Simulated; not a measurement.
**From r2SCAN to G0W0: GaP (P6_3mc)**

Wanted: the gap of GaP (P6_3mc) with a many-body correction, and the time that it takes.

Method: r2SCAN, then G0W0 on it, plane waves, PAW.

This is a report of a sequence of runs, with most program output left out.

In doubt: masses and optical values from hybrid runs of this build are listed as unsure (in some of the runs), which bears on the screening that GW takes from such a start.

### Step 1. The starting structure

Symmetry: P6_3mc, No. 186, hexagonal system. The conventional cell has a = 3.842 Å, b = 3.842 Å, c = 6.333 Å, α = 90.00°, β = 90.00°, γ = 120.00°. Nearest to Ga lie 4 P at 2.36 to 2.37 Å. Nearest to P lie 4 Ga at 2.36 to 2.37 Å. Farther neighbours are not listed.

The cell and positions are those that the Materials Project relaxed with its own functionals (PBE, PBE+U or r2SCAN), kept fixed. This is not the form that GaP usually takes at ambient conditions.

The logs state that the PAW files were generated under PBE.

### Step 2. Bands along the symmetry lines

Levels along a band path and on the mesh show where this functional puts the band edges.

This step: DFT, r2SCAN, plane waves, PAW; PAW set soft_1.

The input, input.yaml:

```yaml
crystal:
  lattice:
    - [3.8417188846, 0.0, 0.0]
    - [-1.9208594423, 3.3270261483, 0.0]
    - [0.0, 0.0, 6.33293273]
  atoms:
    - { symbol: Ga, position: [0.66666667, 0.33333333, 0.50005449] }
    - { symbol: Ga, position: [0.33333333, 0.66666667, 5.449e-05] }
    - { symbol: P, position: [0.66666667, 0.33333333, 0.87394551] }
    - { symbol: P, position: [0.33333333, 0.66666667, 0.37394551] }
kpoints:
  mp_grid: { grid: [12, 12, 4] }
  band_path:
    path:
      - [[0.0, 0.0, 0.0], [0.5, 0.0, 0.0], [0.33333333, 0.33333333, 0.0], [0.0, 0.0, 0.0], [0.0, 0.0, 0.5], [0.5, 0.0, 0.5], [0.33333333, 0.33333333, 0.5], [0.0, 0.0, 0.5]]
      - [[0.5, 0.0, 0.5], [0.5, 0.0, 0.0]]
      - [[0.33333333, 0.33333333, 0.5], [0.33333333, 0.33333333, 0.0]]
    npoints: 10
hamiltonian:
  xc: r2scan
  pseudopotentials: { kind: paw, paw: { folder: soft_1 } }
scf:
  occupations: { method: fermi_dirac, width: 0.02 }
  n_extra_bands: 5
output:
  eigenvalues: true
  write_density: true
  write_potential: true
  elf: true
  volumetric_format: npy
```

Command:

```sh
dft run input.yaml --threads 3 --pin off --max-ram 92160MiB --backend cuda --events-out ev --progress --plain --runs-dir out --devices 1 --max-vram 13GiB
```

Run time: 9.8 s. Hardware: 1 × NVIDIA H100 80GB HBM3 (shared by 6 runs) with 3 threads of AMD EPYC 7R13 (Zen 3), shared host; peak memory 1 GiB.

Numbers from this step:

```yaml
filled_bands: 18
gap: 1.739 eV
valence_top_at: Γ
conduction_bottom_at: Γ
least_direct_gap: 1.739 eV
```

Over mesh and path the gap is 1.739 eV, direct, at k = Γ.

Electronic bands along the path, in eV, zero at the top of the highest nominally filled band:

| point | band 15 | band 16 | band 17 | band 18 | band 19 | band 20 | band 21 | band 22 |
| --- | --- | --- | --- | --- | --- | --- | --- | --- |
| Γ | -1.30 | -0.19 | 0.00 | 0.00 | 1.74 | 2.38 | 3.92 | 3.92 |
| halfway | -3.19 | -2.23 | -1.08 | -0.70 | 2.29 | 3.49 | 4.63 | 4.91 |
| M | -4.35 | -2.88 | -2.55 | -1.27 | 1.78 | 3.26 | 4.08 | 4.94 |
| halfway | -4.38 | -3.59 | -2.68 | -2.26 | 3.04 | 3.49 | 4.58 | 5.80 |
| K | -4.86 | -3.24 | -3.24 | -2.99 | 2.43 | 5.43 | 5.43 | 7.21 |
| halfway | -3.71 | -2.93 | -1.34 | -1.25 | 3.56 | 3.64 | 4.45 | 4.57 |
| Γ | -1.30 | -0.19 | 0.00 | 0.00 | 1.74 | 2.38 | 3.92 | 3.92 |
| halfway | -1.15 | -1.15 | -0.24 | -0.24 | 1.95 | 3.18 | 4.14 | 4.14 |
| A | -0.74 | -0.74 | -0.74 | -0.74 | 2.54 | 2.54 | 4.72 | 4.72 |
| halfway | -2.54 | -2.54 | -1.59 | -1.59 | 2.75 | 2.75 | 4.81 | 4.81 |
| L | -2.27 | -2.27 | -2.20 | -2.20 | 1.98 | 1.98 | 3.34 | 3.34 |
| halfway | -3.38 | -3.38 | -1.95 | -1.95 | 2.63 | 2.63 | 4.44 | 4.44 |
| H | -4.11 | -4.11 | -1.83 | -1.83 | 2.82 | 2.82 | 5.13 | 5.13 |
| halfway | -2.48 | -2.48 | -2.25 | -2.25 | 3.50 | 3.50 | 4.80 | 4.80 |
| A | -0.74 | -0.74 | -0.74 | -0.74 | 2.54 | 2.54 | 4.72 | 4.72 |
| jump to L | -2.27 | -2.27 | -2.20 | -2.20 | 1.98 | 1.98 | 3.34 | 3.34 |
| halfway | -3.61 | -2.69 | -2.05 | -1.58 | 1.97 | 2.10 | 4.08 | 4.78 |
| M | -4.35 | -2.88 | -2.55 | -1.27 | 1.78 | 3.26 | 4.08 | 4.94 |
| jump to H | -4.11 | -4.11 | -1.83 | -1.83 | 2.82 | 2.82 | 5.13 | 5.13 |
| halfway | -4.66 | -3.38 | -2.57 | -2.57 | 3.23 | 4.01 | 4.01 | 6.82 |
| K | -4.86 | -3.24 | -3.24 | -2.99 | 2.43 | 5.43 | 5.43 | 7.21 |

Electrostatic potential energy in the ac plane at fractional y = 0.333, with atoms of Ga and P within 0.2 Å of it. With pseudopotentials it is smooth inside the atoms' cores, unlike the true potential.

Values in eV, 23 rows by 14 columns, each cell a mean:
```
  6   5   4   4   6   6   2 -13 -28 -35 -32 -19  -2   5
  7   7   6   6   7   5  -3 -26 -39 -40 -40 -32 -10   3
  7   8   8   8   8   5  -6 -32 -40 -40 -40 -37 -15   2
  8   9   9   9   9   6  -3 -27 -39 -40 -40 -33 -11   3
  9  10  10  10  10   7   2 -14 -29 -35 -33 -20  -2   6
 10  11  11  11  10   9   7   1  -5 -10  -8  -1   5   8
 10  11  11  11  10  10   8   6   3   2   3   5   7   9
 10  11  11  11  10   9   7   4   1  -1   0   3   6   8
  9  10  10  10  10   8   4  -2  -1   3   1  -2   1   6
  8  10  10  10   9   6  -1   1  15  21  19   6  -2   4
  7   9   9   9   8   4  -2  12  26  26  26  19  -1   1
  7   8   8   8   7   4  -2  13  26  26  26  20   0   1
  7   7   7   7   7   4  -2   5  21  25  24  11  -2   2
  7   6   5   5   6   6   3  -2   2   7   4  -2   0   5
  7   6   5   5   7   7   6   2  -1  -2  -2   1   5   7
  8   7   6   7   8   9   9   7   6   5   6   7   8   9
  9   9   8   8   9  10  10  10   9   9   9   9  10  10
 10   9   9   9  10  10  10  10  10  10  10  10  10  10
 10   9   9   9  10  10  10  11  11  11  11  11  11  10
  9   9   8   8   9  10  10  10  10  10  10  10  10  10
  8   7   6   7   8   9   9   9   9   9   9   9  10   9
  7   5   4   5   6   8   8   7   5   4   5   7   8   8
  6   5   3   4   6   7   6   2  -4  -8  -6   0   5   7
```
Columns run along a (3.8 Å; values clipped at the 3rd and 97th percentile), rows up along c (6.3 Å). Atoms in or near the plane, at fractional coordinates: Ga at (0.67, 0.50), P at (0.67, 0.87).

Valence density in the ac plane at fractional y = 0.333, with atoms of Ga and P within 0.2 Å of it. It is the smooth field of the valence electrons, not physical close to the nuclei.

Values in e/Å³, 23 rows by 14 columns, each cell a mean:
```
 0  0  0  0  0  0  0  1  1  1  1  1  1  0
 0  0  0  0  0  0  1  1  1  0  0  1  1  0
 0  0  0  0  0  0  1  1  0  0  0  1  1  0
 0  0  0  0  0  0  0  1  0  0  0  1  1  0
 0  0  0  0  0  0  0  1  1  1  1  1  0  0
 0  0  0  0  0  0  0  0  1  1  1  1  0  0
 0  0  0  0  0  0  0  0  0  1  1  0  0  0
 0  0  0  0  0  0  0  0  0  1  1  0  0  0
 0  0  0  0  0  0  0  0  1  1  1  1  0  0
 0  0  0  0  0  0  0  1  3  6  4  1  0  0
 0  0  0  0  0  0  0  2 12 29 20  5  1  0
 0  0  0  0  0  0  1  3 14 34 23  5  1  0
 0  0  0  0  0  0  0  1  5 12  9  2  1  0
 0  0  0  0  0  0  0  1  1  1  1  1  0  0
 0  0  0  0  0  0  0  0  0  0  0  0  0  0
 0  0  0  0  0  0  0  0  0  0  0  0  0  0
 0  0  0  0  0  0  0  0  0  0  0  0  0  0
 0  0  0  0  0  0  0  0  0  0  0  0  0  0
 0  0  0  0  0  0  0  0  0  0  0  0  0  0
 0  0  0  0  0  0  0  0  0  0  0  0  0  0
 0  0  0  0  0  0  0  0  0  0  0  0  0  0
 0  0  0  0  0  0  0  0  0  0  0  0  0  0
 0  0  0  0  0  0  0  0  0  0  0  0  0  0
```
Columns run along a (3.8 Å), rows up along c (6.3 Å). Atoms in or near the plane, at fractional coordinates: Ga at (0.67, 0.50), P at (0.67, 0.87).

### Step 3. The quasiparticle correction

G0W0 replaces the xc potential by a self-energy built once from the orbitals of the start. Levels are corrected in the window of bands that the input names, at points of the mesh.

This step: G0W0 on r2SCAN, plane waves, PAW; PAW set soft_1.

input.yaml, the sections that differ from step 2:

```yaml
kpoints:
  mp_grid: { grid: [6, 6, 4] }
scf:
  occupations: { method: fixed }
gw:
  n_empty_bands: 519
  ecut_chi: 200.0
  qp_bands: [v2, c2]
  qp_kpoints: band_edges
  screening: { model: contour_deformation }
# crystal, hamiltonian: as in step 2
# output: removed
```

Elapsed: 44 s, on 1 × NVIDIA H100 80GB HBM3 (shared by 6 runs) with 3 threads; peak memory 2.5 GiB; 74 s of CPU time.

This step gave:

| Property | Result |
| --- | --- |
| bands summed | 537 |
| RPA ε∞ on this mesh (eigenvalues) | 8.672, 9.370, 9.370 |
| plane waves in the screening matrix | 549 |
| q-points in the mesh | 144 |
| G0W0 gap over the corrected points | 2.314 eV |
| k of the valence top | 0, 0, 0 |
| k of the conduction bottom | 0, 0, 0 |
| starting gap on the mesh | 1.738 eV |
| Z at the valence top | 0.7770 |
| Z at the conduction bottom | 0.7946 |
| least direct G0W0 gap over the corrected points | 2.314 eV |

Over 14 of 21 irreducible mesh points the G0W0 gap is 2.314 eV, direct, at k = Γ. The r2SCAN gap of this run on the mesh is 1.738 eV. The two states that bound the G0W0 gap lie that far apart at the start, so the correction of the gap is 2.314 − 1.738 = +0.576 eV. The start of this run differs from the step before in mesh (12×12×4 and 6×6×4).

Labels follow the order of the start: v1 is the top filled band, c1 the lowest empty one; levels that stay degenerate share a row, the window can cut a multiplet, doubted levels are not marked in this list, bands outside the window were not corrected, and the list may be a part of the corrected levels. The levels before and after the correction (eV, zero at the valence-band top of each column):

|  | conduction bottom | valence top |
| --- | --- | --- |
| Kohn-Sham | 1.74 | 0.00 |
| G0W0 | 2.31 | 0.00 |

|  | level | occupation | energy (eV) |
| --- | --- | --- | --- |
| Kohn-Sham | Γ v2-v1 | 2 | 0.000 |
| Kohn-Sham | Γ c1 | 0 | 1.738 |
| Kohn-Sham | Γ c2 | 0 | 2.380 |
| G0W0 | Γ v2-v1 | 2 | 0.000 |
| G0W0 | Γ c1 | 0 | 2.314 |
| G0W0 | Γ c2 | 0 | 2.917 |

The parts of the quasiparticle energy for the two states that bound the G0W0 gap, in eV on the run's own scale (QP = start + Σx + Σc − Vxc, with Σc at the quasiparticle energy):

| edge | k | band | start | Σx | Σc | Vxc | Z | QP |
| --- | --- | --- | --- | --- | --- | --- | --- | --- |
| valence top | Γ | 17 | 6.994 | −17.204 | 1.071 | −15.614 | 0.777 | 6.474 |
| conduction bottom | Γ | 19 | 8.732 | −9.241 | −3.952 | −13.250 | 0.795 | 8.789 |

### Step 4. Spin-orbit coupling

This run has two-component orbitals with spin-orbit coupling.

This step: DFT, r2SCAN with spin-orbit coupling, plane waves, PAW; PAW set soft_1.

The input, input.yaml:

```yaml
crystal:
  lattice:
    - [3.8417188846, 0.0, 0.0]
    - [-1.9208594423, 3.3270261483, 0.0]
    - [0.0, 0.0, 6.33293273]
  atoms:
    - { symbol: Ga, position: [0.66666667, 0.33333333, 0.50005449] }
    - { symbol: Ga, position: [0.33333333, 0.66666667, 5.449e-05] }
    - { symbol: P, position: [0.66666667, 0.33333333, 0.87394551] }
    - { symbol: P, position: [0.33333333, 0.66666667, 0.37394551] }
kpoints:
  mp_grid: { grid: [12, 12, 4] }
  band_path:
    path:
      - [0.0, 0.0, 0.0]
      - [0.5, 0.0, 0.0]
      - [0.33333333, 0.33333333, 0.0]
      - [0.0, 0.0, 0.5]
      - [0.5, 0.0, 0.5]
      - [0.33333333, 0.33333333, 0.5]
    npoints: 1
hamiltonian:
  xc: r2scan
  pseudopotentials: { kind: paw_fr, paw: { folder: soft_1 } }
scf:
  occupations: { method: fixed }
  n_extra_bands: 10
magnetization:
  noncollinear: true
  spin_orbit: true
output:
  eigenvalues: true
```

Elapsed: 15 s, on 1 × NVIDIA H100 80GB HBM3 (shared by 6 runs) with 3 threads; peak memory 1.1 GiB.

This step gave:

```yaml
gap: 1.713 eV
valence_top_at: Γ
conduction_bottom_at: Γ
least_direct_gap: 1.713 eV
```

Over mesh and listed points the gap is 1.713 eV, direct, at k = Γ. r2SCAN+SOC against r2SCAN: 1.713 − 1.739 = −0.026 eV, with the same mesh, set of files (read in its fully relativistic form for the spin-orbit run) and cutoff, and both edges at the same k points. The spin-orbit run sees mesh and listed points alone, so its gap is an upper bound: the coupling can move an edge off these points, the more so as this crystal has no centre of inversion, and the change over the zone, its sign included where it is small, is not known.

### Step 5. Side by side

Each gap is the least one over the points named; times are wall times on shared hosts, not benchmarks. A G0W0 time includes the run's own self-consistent start. Runs with listed points see these and the mesh alone, so an edge that moves elsewhere is missed. Rows marked * are further runs, not shown as steps, whose inputs differ from the G0W0 step on the same start in the columns given; solver thresholds can differ too.

| level | mesh | files, cutoff | bands summed, screening | points | gap (eV) | valence top | conduction bottom | least direct gap (eV) | time |
| --- | --- | --- | --- | --- | --- | --- | --- | --- | --- |
| r2SCAN | 12×12×4 | soft_1 PAW, 500 eV | - | mesh and path | 1.739 | Γ | Γ | 1.739 | 9.8 s |
| r2SCAN+SOC | 12×12×4 | soft_1 PAW, 500 eV | - | mesh and listed points | 1.713 | Γ | Γ | 1.713 | 15 s |
| G0W0@r2SCAN* | 6×6×4 | soft_1 PAW, 500 eV | 103, 60 eV | 14 of 21 irreducible mesh points | 2.153 | Γ | (0.000, -0.500, 0.000) | 2.285 | 17 s |
| G0W0@r2SCAN* | 6×6×4 | soft_1 PAW, 500 eV | 259, 120 eV | 14 of 21 irreducible mesh points | 2.270 | Γ | (0.000, -0.500, 0.000) | 2.311 | 34 s |
| G0W0@r2SCAN | 6×6×4 | soft_1 PAW, 500 eV | 537, 200 eV | 14 of 21 irreducible mesh points | 2.314 | Γ | Γ | 2.314 | 44 s |
| G0W0@r2SCAN* | 6×6×2 | soft_1 PAW, 500 eV | 259, 120 eV | 11 of 14 irreducible mesh points | 2.269 | Γ | (0.000, -0.500, 0.000) | 2.308 | 22 s |
| G0W0@r2SCAN* | 6×6×4 | soft_1 PAW, 500 eV | 259, 120 eV, plasmon pole | 14 of 21 irreducible mesh points | 2.247 | Γ | (0.000, -0.500, 0.000) | 2.303 | 38 s |

### Step 6. Summary of results

* r2SCAN gap over mesh and path: 1.739 eV, direct, at k = Γ
* G0W0@r2SCAN gap over 14 of 21 irreducible mesh points: 2.314 eV, direct, at k = Γ
* r2SCAN+SOC gap over mesh and listed points: 1.713 eV
* GW settings: 6×6×4 mesh, 519 empty bands, screening to 200 eV, PAW set soft_1 files
* known limits: finite bands, screening cutoff and k mesh; no spin-orbit coupling in G0W0; d shells not analysed

In words: Over 14 of 21 irreducible mesh points the G0W0 gap is 2.314 eV, direct, at k = Γ. The r2SCAN gap of this run on the mesh is 1.738 eV. The two states that bound the G0W0 gap lie that far apart at the start, so the correction of the gap is 2.314 − 1.738 = +0.576 eV. The valence state moves by 6.474 − 6.994 = −0.520 eV and the conduction state by 8.789 − 8.732 = +0.057 eV, on the run's own scale; how far single levels stand from their limit in bands is not shown. Both edges that r2SCAN shows over mesh and path lie at k points where levels were corrected. Levels at other points were not corrected, so a lower G0W0 gap elsewhere in the zone is not ruled out. From 103 bands and 60 eV to 537 bands and 200 eV the gap moves by 2.314 − 2.153 = +0.161 eV (rung by rung 2.153, 2.270, 2.314 eV); bands and screening cutoff rise together, so their parts are not told apart. The states that bound the gap change along the series, so no limit is drawn and it is not known. With the 6×6×2 mesh in place of the 6×6×4 mesh and all else as in the G0W0@r2SCAN row with 259 bands, the gap differs by 2.269 − 2.270 = −0.001 eV, and that of the start by 1.739 − 1.738 = +0.001 eV. With the plasmon pole model in place of the contour deformation model and all else as in the G0W0@r2SCAN row with 259 bands, the gap differs by 2.247 − 2.270 = −0.023 eV. G0W0 on other starts in this series, not shown as steps and not all at these settings: 2.415 eV on HSE06 (6×6×4, soft_1 PAW, 259 bands, 120 eV) and 2.574 eV on PBE0 (6×6×4, soft_1 PAW, 259 bands, 120 eV). r2SCAN+SOC against r2SCAN: 1.713 − 1.739 = −0.026 eV, with the same mesh, set of files (read in its fully relativistic form for the spin-orbit run) and cutoff, and both edges at the same k points. The spin-orbit run sees mesh and listed points alone, so its gap is an upper bound: the coupling can move an edge off these points, the more so as this crystal has no centre of inversion, and the change over the zone, its sign included where it is small, is not known. What spin-orbit coupling does to the G0W0 levels was not computed, so no sum with the G0W0 gap is formed. The G0W0 runs are scalar-relativistic. One-shot GW is known to converge slowly in bands for compounds with shallow d shells. The cell holds Ga; the filling of the d shell and its place against the gap were not analysed here. G0W0@r2SCAN runs of this series with other atomic data on the same mesh, not shown as steps, give 2.259 eV (hard PAW, 1300 eV, 267 bands, screening to 120 eV; the table's row with the same empty bands and screening cutoff has 2.270 eV); where bands and cutoffs differ too, the part of the files is not isolated.

[Paths, hosts, dates, memory and timing lines, banners, echoed tables and standing remarks are left out of the program output.]

[Logs are printed without paths, hosts, clocks, repeated set-up lines and the standing remarks that a program may print on its own settings, such as how far it seeks lower states.]

[Runs of the session that timed out or met a known fault of the program may be left out.]

[Cells called generated may have been cut or substituted from an entry of the Crystallography Open Database or the Materials Project.]

[Hosts, paths, dates, database ids (printed as entryN), source tags and the programs' standing remarks are cut or masked in the printed files.]

[Where an RPA ε∞ is given, it is that of the G0W0 mesh and is not shown converged in it. Names of k-points follow the symmetry that the program found, which can be lower than the space group named. Band edges on a path are those of the sampled points; other points can move an edge, and change direct to indirect where valleys lie close.]

[Hybrid gaps are those of their k-mesh and are not shown converged in it.]
